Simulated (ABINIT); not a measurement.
# Diamond: the electronic dielectric constant and average gap in Penn's one-gap model

At photon energies well below the absorption edge, but above those of the lattice vibrations, a crystal's refractive index is close to the square root of its electronic dielectric constant. Penn's model estimates that constant from the density of valence electrons and one average gap. For diamond, the gap can be read from the strongest peak of a computed absorption spectrum, ε₂. How good is the resulting estimate, and what gap would the full calculation require?

The cell is the primitive one, with two atoms. Starting structures of one or more of the runs came from the Crystallography Open Database.

| quantity | symbol | value | unit | origin |
| --- | --- | --- | --- | --- |
| volume of the cell | $V$ | 11.34 | Å³ | from the cell |
| valence electrons in the cell: 2 C × 4 | $N$ | 8 | – | counted from the periodic table |
| origin of the cell | $\text{cell}$ | measured (diffraction) | – | structure |
| k-point mesh of the calculation | $\mathbf{k}$ | 17×17×17 | – | setting of the run |
| Lorentzian broadening of the spectrum | $\eta$ | 0.05 | eV | setting of the run |
| photon energy of the highest peak of ε₂ | $E_2$ | 11.11 | eV | computed [1] |
| least direct gap | $E_{g}^{dir}$ | 5.623 | eV | computed [2] |
| electronic dielectric constant, sum over all computed transitions | $\varepsilon_\infty$ | 5.856 | – | computed [1] |

[1] Computed: ABINIT 10.8.3, DFT, PBE, plane waves with norm-conserving potentials (PseudoDojo), scalar-relativistic, independent-particle linear optical response without local fields.

[2] Computed: ABINIT 10.8.3, DFT, PBE, plane waves with norm-conserving potentials (PseudoDojo), scalar-relativistic, ground state, bands on a dense mesh and velocity matrix elements.

Constants: $\hbar^2/2m_0$ = 3.81 eV Å²; $e^2/4\pi\varepsilon_0$ = 14.4 eV Å.

## A student's solution (contains a mistake)

The Fermi energy follows from the electron density:

$$n=\frac{N}{V}=\frac{8}{11.34\ \text{Å}^3}=0.7055\ \text{Å}^{-3}$$

$$k_F=(3\pi^2n)^{1/3}=(3\pi^2\times0.7055)^{1/3}=2.754\ \text{Å}^{-1}$$

$$E_F=\frac{\hbar^2k_F^2}{2m_0}=3.81\times2.754^2=28.90\ \text{eV}$$

With the gap at the highest peak, $E_2$, Penn's correction is

$$x=\frac{E_2}{4E_F}=\frac{11.11}{4\times28.90}=0.09611$$

$$A=1-x+\frac{x^2}{3}=1-0.09611+\frac{0.09611^2}{3}=0.9070$$

Each carbon atom gives four electrons, so the plasma energy is

$$\hbar\omega_p=\sqrt{8\pi\times\frac{8/2}{11.34}\times14.4\times3.81}=22.05\ \text{eV}$$

and therefore

$$\varepsilon=1+0.9070\left(\frac{22.05}{11.11}\right)^2=4.573$$

## Tutor: one density for both energies

The plasma energy is wrong. Its numerator counts the electrons of one atom, while its denominator is the volume of a cell holding two. Count and volume must refer to the same cell.

The solution itself gives the warning. The density under the square root is half the $n$ used for $k_F$, although both describe the same electrons. Equivalently, the volume per electron has doubled between two lines. The Fermi energy, $x$ and $A$ are unaffected.

## From absorption to static response

The Kramers-Kronig relation reads

$$\varepsilon_1(\omega)=1+\frac{2}{\pi}\,\mathrm{P}\!\!\int_0^\infty\frac{\omega'\varepsilon_2(\omega')}{\omega'^2-\omega^2}\,d\omega'$$

Far above all valence transitions it tends to $1-(2/\pi\omega^2)\int\omega'\varepsilon_2\,d\omega'$. There the electrons respond as free ones, with $\varepsilon_1=1-\omega_p^2/\omega^2$, so

$$\int_0^\infty\omega\,\varepsilon_2\,d\omega=\frac{\pi}{2}\omega_p^2$$

This treats the core electrons as inert. At zero frequency the same relation gives

$$\varepsilon_1(0)=1+\frac{2}{\pi}\int_0^\infty\frac{\varepsilon_2}{\omega}\,d\omega$$

The first approximation puts all the strength at one energy $E_P$: $\omega\varepsilon_2=(\pi/2)\omega_p^2\,\delta(\omega-E_P/\hbar)$. The integral is then immediate:

$$\varepsilon=1+\left(\frac{\hbar\omega_p}{E_P}\right)^2$$

For a real spectrum, the $E_P$ defined by this formula is a mean transition energy: $1/E_P^2$ is the average of $1/(\hbar\omega)^2$ with weight $\omega\varepsilon_2$.

## One gap on a spherical zone boundary

Penn's model replaces the Brillouin zone by a sphere of radius $k_F$ with a gap $\Delta$ on its surface. A plane wave $\mathbf k$ mixes only with $\mathbf k-2k_F\hat{\mathbf k}$. Their free-electron energies differ by $4E_F(1-k/k_F)$. With $s=4E_F(1-k/k_F)/\Delta$ and $x=\Delta/4E_F$, the two bands are separated by

$$E=\Delta\sqrt{1+s^2}$$

The momentum matrix element between them is $\hbar k_F\Delta/E$, directed along $\mathbf k$. Averaging over directions brings a factor 1/3, so the oscillator strength is

$$f=\frac{2}{m_0E}\,\frac{1}{3}\left(\frac{\hbar k_F\Delta}{E}\right)^2=\frac{4E_F\Delta^2}{3E^3}$$

Each electron contributes in proportion to $f/E^2$. Averaging over the filled sphere, with $k/k_F=1-xs$, gives

$$\varepsilon-1=(\hbar\omega_p)^2\,3\int_0^1\frac{f}{E^2}\left(\frac{k}{k_F}\right)^2d\!\left(\frac{k}{k_F}\right)=\left(\frac{\hbar\omega_p}{\Delta}\right)^2\int_0^{1/x}\frac{(1-xs)^2}{(1+s^2)^{5/2}}\,ds$$

Penn's factor results if the weight $(1+s^2)^{-5/2}$ is replaced by 1 for $s<1$ and by 0 beyond:

$$A=\int_0^1(1-xs)^2ds=1-x+\frac{x^2}{3}$$

This step is crude. Keeping the weight, extending the upper limit to infinity because $x$ is small, and setting $s=\tan\theta$ gives

$$\int_0^{\pi/2}\left(\cos^3\theta-2x\sin\theta\cos^2\theta+x^2\sin^2\theta\cos\theta\right)d\theta=\frac{2}{3}-\frac{2x}{3}+\frac{x^2}{3}$$

The two-band model itself thus gives a response about one third smaller than Penn's factor does.

## The working with the right density

The plasma energy uses the $n$ already found:

$$(\hbar\omega_p)^2=8\pi n\,\frac{e^2}{4\pi\varepsilon_0}\,\frac{\hbar^2}{2m_0}$$

$$\hbar\omega_p=\sqrt{8\pi\times0.7055\ \text{Å}^{-3}\times14.4\ \text{eV Å}\times3.81\ \text{eV Å}^2}=31.19\ \text{eV}$$

With all strength at the peak, one oscillator gives

$$\varepsilon_{1\mathrm{osc}}=1+\left(\frac{31.19}{11.11}\right)^2=8.881$$

and Penn's factor lowers this to

$$\varepsilon_{\mathrm{Penn}}=1+0.9070\left(\frac{31.19}{11.11}\right)^2=8.148$$

Inverting the one-oscillator formula with the computed $\varepsilon_\infty$ gives the average gap:

$$E_P=\frac{\hbar\omega_p}{\sqrt{\varepsilon_\infty-1}}=\frac{31.19}{\sqrt{5.856-1}}=14.15\ \text{eV}$$

$$\frac{E_P}{E_g^{dir}}=\frac{14.15}{5.623}=2.52$$

| quantity | by hand | reference | unit | hand value less reference |
| --- | --- | --- | --- | --- |
| dielectric constant by Penn's model, against the program's sum over transitions (independent particles, no local fields) | 8.148 | 5.856 (a) | – | +2.29 (+39 %) |
| average gap against the position of the highest ε₂ peak | 14.15 | 11.11 (a) | eV | +3.04 (+27 %) |

(a) Full calculation, as in [1].

The reference is an independent-particle calculation with the PBE functional and without local fields. Penn's estimate is 39 % too high. The student's value lies nearer to the reference, but only by accident: halving the density more than cancels the model's excess and leaves a smaller error of the opposite sign.

The peak position comes from the same band structure as the reference, so the functional does not explain the miss. On this mesh, with narrow broadening, the highest point of ε₂ may move by some tenths of an eV. Since $\varepsilon-1$ varies nearly as the inverse square of the gap, a shift of 0.3 eV changes the estimate by only about 0.4. The reference also omits transitions to bands above those included; adding them would raise it slightly and narrow the miss.

The derivation shows a cause of the right size. With the weight kept, the factor is about 0.6 instead of 0.9, and the estimate falls to about 5.8. That closeness is partly fortunate, given the doubt in the peak and the replacement of diamond's zone by a sphere.

The gap that reproduces the full calculation therefore depends on the version of the model. It is 14.15 eV for a single oscillator, about 13 eV with Penn's factor, and about 11 eV with the full two-band weight.

## Where diamond's oscillator strength lies

The strongest peak marks where absorption is most concentrated, but it is not the mean energy of the response. In the two-band model ε₂ is largest at $\Delta$ and has a tail above it; Penn's step discards the tail and overweights the states near the gap. In diamond, too, much of the strength lies above the peak. The deep, s-like valence electrons count fully in the plasma energy but respond little at low frequency.

The average gap also lies far above the least direct gap, so transitions near the direct threshold do not set the scale of the static response. The still smaller indirect gap, which governs the onset of weak absorption, matters even less. Diamond's dielectric constant reflects the large bonding-antibonding separation across the whole valence band.

Wall times in the study that this comes from, which may hold more runs than are used here (ABINIT, PBE, C, 2 atoms, k-mesh 17×17×17, cutoff 70 Ry), on shared hosts:

| run | hardware | wall time |
| --- | --- | --- |
| SCF | 4 MPI ranks of Intel Xeon Platinum 8488C (Sapphire Rapids) | 11 s |
| optical spectrum | 4 threads of Intel Xeon Platinum 8488C (Sapphire Rapids) | 0.72 s |

Each time is that of one step. Some steps read the files of earlier runs, which need not all be listed here.
